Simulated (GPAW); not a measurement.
Entries from a set of simulations; values are calculated unless marked as measured.

Te2Mo (P6_3/mmc): G0W0 with GPAW, start to end. It takes space group P6_3/mmc (No. 194, hexagonal). The conventional cell has a = 3.518 Å, b = 3.518 Å, c = 13.974 Å, α = 90.00°, β = 90.00°, γ = 120.00°. Nearest to Te lie 3 Mo at 2.72 Å. Nearest to Mo lie 6 Te at 2.72 Å. Farther neighbours and most contacts between anions are not listed. The calculation used DFT, PBE, plane waves, PAW (and 1 further level or step) in GPAW 26.7.0, with cutoff 450 eV, GPAW PAW setups 1.2.1 data release, 6×6×1 k-mesh, nbands 350 in one of its runs. The PBE gap is 0.82 eV, indirect, the G0W0 gap on the mesh is 0.96 eV and the GW settings are 6×6×1 mesh, 340 bands, screening to 100 eV, Godby-Needs plasmon pole. The known limits are not at the basis limit; no spin-orbit coupling; coarse k mesh. It took 3 runs, 7 min in all on 4 MPI ranks of Intel Xeon Platinum 8375C at 2.90GHz (Ice Lake), shared host (the runs of this entry). G0W0 moves the gap on the mesh from 0.82 eV to 0.96 eV (+0.14 eV), with Z of 0.77 and 0.77 at the edges. Only 3 of the mesh's irreducible points were corrected, so a valley elsewhere could overtake. The cell and positions come from the Crystallography Open Database and are kept as given unless a step says otherwise. Limits: no spin-orbit coupling. The calculation has static nuclei and no excitons; a measured gap holds zero-point and thermal motion, which mostly lowers it. With atoms this heavy the missing spin-orbit coupling can matter too. Bands and cutoff are finite, so the gap is not at the basis limit. The miss can reach some tenths of an eV and take either sign; the mesh is an error of its own. The 6×6×1 mesh is coarse for this cell, which bears on the long-range parts of exchange and screening.

```
Te Mo
1.0
     3.51820    0.00000    0.00000
    -1.75910    3.04685    0.00000
     0.00000    0.00000   13.97360
Te Mo
4 2
Cartesian
  0.0000 2.0312 8.6776
  1.7591 1.0156 1.6908
  0.0000 2.0312 12.2828
  1.7591 1.0156 5.2960
  0.0000 2.0312 3.4934
  1.7591 1.0156 10.4802
```

[Paths, hosts, dates, memory and timing lines, banners, echoed tables and standing remarks are left out of the program output.]

[Logs are printed without paths, hosts, clocks, repeated set-up lines and the standing remarks that a program may print on its own settings, such as how far it seeks lower states.]

[Runs of the session that timed out or met a known fault of the program may be left out.]

[Hosts, paths, dates, database ids (printed as entryN), source tags and the programs' standing remarks are cut or masked in the printed files.]
